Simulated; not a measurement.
# Angle-resolved view of monolayer T-MgBr2, part 2 of 2

How far below the vacuum do the levels of monolayer T-MgBr2 lie, and where along the normal do they sit?

DFT, PBEsol, plane-wave PAW, default files, scalar-relativistic (the session's first sound run).

So far, ionisation potential, upper face (eV): step 2 (relaxing the atoms) 7.34.

## (3) Layer-resolved bands, DOS and potential (continued)

The broadened DOS, unweighted empty DOS has structure finer than the step of the table below, so its rows give means over 0.5 eV, whole bins alone (the curve runs from -0.937 to 8.26 eV). Peaks (eV: height): 7.46: 3.74.

Table of broadened DOS, unweighted empty DOS by E, zero at the valence-band maximum; means over each step:

| E (eV) | broadened DOS, unweighted empty DOS (states/eV/cell) |
| --- | --- |
| 4.0 | 1.7e-4 |
| 4.5 | 0.0182 |
| 5.0 | 0.185 |
| 5.5 | 0.814 |
| 6.0 | 1.76 |
| 6.5 | 2.05 |
| 7.0 | 2.44 |
| 7.5 | 3.53 |
| 8.0 | 3.11 |

The spectra weight each projected shell by its atomic cross section (Dirac–Hartree–Slater) and angular factor, for unpolarised light with the analyser at 54.7° from the beam. Broadening, on top of any smearing of the DOS itself: a Gaussian of 0.3 eV and a Lorentzian of 0.2 eV plus 0.05 times the binding energy (full widths), Fermi edge at 77 K. Each atom is damped by exp[−depth/(λ cos θ)], θ = 45° from the normal, λ from the universal curve. Curves are cut 10 eV under the photon energy, above any shell that the free atom's threshold puts out of reach, or at the lower edge of the window: 11.2 eV at 21.2 eV, 15.5 eV at 150 eV, 15.5 eV at 1486.7 eV and 15.5 eV at 9251.7 eV. A star in tables and legends marks shells that hold the states left over by the projection (1.2 % of the filled ones), a stand-in for orbitals that the files don't project on. Dipole terms alone, which is rough above 3 keV; no background, satellites or final-state effects.

How the area divides among the shells (%):

| shell | 21.2 eV | 150 eV | 1486.7 eV | 9251.7 eV |
| --- | --- | --- | --- | --- |
| Br 4s | 0.0 | 36.8 | 32.5 | 59.6 |
| Br 4p | 99.8 | 61.0 | 66.7 | 39.9 |
| Mg 3s | 0.1 | 1.9 | 0.7 | 0.4 |

Cross sections used, in Mb an electron:

| shell | 21.2 eV | 150 eV | 1486.7 eV | 9251.7 eV |
| --- | --- | --- | --- | --- |
| Br 4s | - | 0.046 | 0.0013 | 2.9e-5 |
| Br 4p | 3.2 | 0.026 | 8.7e-4 | 6.5e-6 |
| Mg 3s | 0.12 | 0.016 | 1.8e-4 | 1.4e-6 |

Regions along c: top from 10.2 to 14.6 Å, middle from 8.5 to 9.7 Å.

States with weight above 0.08 nearest the zero at K of the zone, within the window kept, -3.4 to 7.4 eV (levels that the program groups as degenerate share a row):

| E (eV) | weight, total | weight, top | weight, middle |
| --- | --- | --- | --- |
| -2.97 | 1.00 | 0.29 | 0.15 |
| -2.44 | 2.00 | 0.60 | 0.35 |
| -1.80 | 1.00 | 0.38 | 0.04 |
| -0.67 | 2.00 | 0.64 | 0.26 |
| 6.44 | 1.00 | 0.23 | 0.39 |

States with weight above 0.08 nearest the zero at Γ of the zone, within the window kept, -3.4 to 7.4 eV (levels that the program groups as degenerate share a row):

| E (eV) | weight, total | weight, top | weight, middle |
| --- | --- | --- | --- |
| -2.94 | 1.00 | 0.25 | 0.32 |
| -0.53 | 1.00 | 0.30 | 0.13 |
| -0.34 | 2.00 | 0.70 | 0.16 |
| 0.00 | 2.00 | 0.74 | 0.10 |
| 4.85 | 1.00 | 0.29 | 0.17 |
| 5.96 | 1.00 | 0.31 | 0.12 |
| 7.15 | 1.00 | 0.21 | 0.02 |
| 7.17 | 1.00 | 0.34 | 0.04 |

States with weight above 0.08 nearest the zero at M of the zone, within the window kept, -3.4 to 7.4 eV (levels that the program groups as degenerate share a row):

| E (eV) | weight, total | weight, top | weight, middle |
| --- | --- | --- | --- |
| -3.44 | 1.00 | 0.29 | 0.17 |
| -2.87 | 1.00 | 0.32 | 0.14 |
| -1.24 | 1.00 | 0.31 | 0.17 |
| -1.13 | 1.00 | 0.33 | 0.11 |
| -0.62 | 1.00 | 0.30 | 0.16 |
| -0.44 | 1.00 | 0.38 | 0.04 |
| 5.44 | 1.00 | 0.23 | 0.29 |
| 6.73 | 1.00 | 0.28 | 0.19 |
| 7.24 | 1.00 | 0.28 | 0.27 |

The largest force component on a free atom is 0.042 eV/Å, a little over the usual target of 0.03 eV/Å.

## (4) With spin–orbit coupling

This step: DFT, PBEsol, plane-wave PAW, default files, with spin-orbit coupling.

Spin–orbit coupling splits and shifts levels of heavy atoms, so the bands are solved again with spinors.

input.yaml reads:

```yaml
crystal:
  lattice:
    - [3.8099999998, 0.0, 0.0]
    - [-1.9049999999, 3.2995567882, 0.0]
    - [0.0, 0.0, 18.13]
  atoms:
    - { symbol: Br, position: [0.3333333333, 0.6666666667, 0.5826953812] }
    - { symbol: Mg, position: [0.0, 0.0, 0.5] }
    - { symbol: Br, position: [0.6666666667, 0.3333333333, 0.4173046188] }
kpoints:
  mp_grid: { grid: [12, 12, 1] }
  band_path:
    path:
      - [0.3333333333333, 0.3333333333333, 0.0]
      - [0.0, 0.0, 0.0]
      - [0.5, 0.0, 0.0]
      - [0.3333333333333, 0.3333333333333, 0.0]
    npoints: 20
scf:
  occupations: { method: fermi_dirac, width: 0.02 }
  n_extra_bands: 16
hamiltonian:
  xc: pbesol
  pseudopotentials: { kind: paw_fr }
output:
  forces: true
  write_potential: true
  volumetric_format: []
  fatbands: true
magnetization:
  noncollinear: true
  spin_orbit: true
```

Run with:

```sh
$ dft run input.yaml --threads 4 --pin off --max-ram 10240MiB --backend cpu --events-out ev --progress --plain --runs-dir out
```

The job ended after 46 s (4 threads of Arm Neoverse V1, shared host; peak memory 1 GiB).

Numbers from this step:

```
free energy                                                         : -7390.2481 eV
Fermi energy                                                        : -1.393 eV
gap on the k-mesh                                                   : 4.668 eV
gap on the path                                                     : 4.668 eV
least direct gap on the path                                        : 4.668 eV
valence top on path                                                 : 0 eV
ionisation potential, upper face                                    : 7.162 eV
upper vacuum level less the lowest empty level (Kohn–Sham affinity) : 2.494 eV
ionisation potential, lower face                                    : 7.162 eV
```

Electronic bands along the path, in eV, zero at the valence-band maximum; v1 is the highest filled band, c1 the lowest empty one:

| point | v4 | v3 | v2 | v1 |
| --- | --- | --- | --- | --- |
| K | -0.88 | -0.88 | -0.79 | -0.79 |
| halfway | -0.83 | -0.83 | -0.43 | -0.43 |
| Γ | -0.24 | -0.24 | 0.00 | 0.00 |
| halfway | -0.63 | -0.63 | -0.30 | -0.30 |
| M | -0.90 | -0.90 | -0.52 | -0.52 |
| halfway | -0.94 | -0.94 | -0.68 | -0.68 |
| K | -0.88 | -0.88 | -0.79 | -0.79 |

The two runs compared:

| quantity | this run | base run | difference |
| --- | --- | --- | --- |
| ionisation potential, upper face (eV) | 7.1623 | 7.3445 | -0.182 |
| upper vacuum level less the lowest empty level (Kohn–Sham affinity) (eV) | 2.4945 | 2.4968 | -0.00230 |
| gap on the k-mesh (eV) | 4.6678 | 4.8477 | -0.180 |

One result that differs is the gap on the k-mesh, 4.67 eV against 4.85 eV.

## (5) Summary of results

| Property | Result |
| --- | --- |
| ionisation potential | 7.34 eV |
| electron affinity (Kohn–Sham) | 2.50 eV |

In words: The valence top of monolayer T-MgBr2 lies 7.34 eV below the vacuum and the lowest empty level 2.50 eV without spin–orbit coupling (7.16 and 2.49 eV with it). The gap on the path is direct at Γ. At 21.2 eV the valence spectrum has its highest listed peaks within 10.8 eV at 0.5 eV (Br 4p) and 2.8 eV (Br 4p). At 1486.7 eV the valence spectrum has its highest listed peaks within 13 eV at 0.5 eV (Br 4p) and 2.8 eV (Br 4p). The shell named is the one with most of the intensity, cross sections included, not always the one with most states there. In the main run, from 1486.7 eV towards hard X-rays the Br 4s share grows by 27 points, as its cross section falls more slowly with photon energy than those of the shells it gains on. With spin-orbit coupling on, the ionisation potential moves from 7.34 to 7.16 eV. The in-plane lattice is the parent's, not this functional's own, and band edges are sensitive to such strain. The affinity uses the Kohn–Sham gap, which is too small, so the true affinity is lower and the true ionisation potential usually higher.

[Logs are printed without paths, hosts, clocks, repeated set-up lines and the standing remarks that a program may print on its own settings, such as how far it seeks lower states.]

[Hosts, paths, dates, database ids (printed as entryN), source tags and the programs' standing remarks are cut or masked in the printed files.]

[Maps of the electrostatic potential energy from the program leave out the sawtooth potential of an applied field or a dipole correction, so their vacuum need not be flat; work functions include it.]
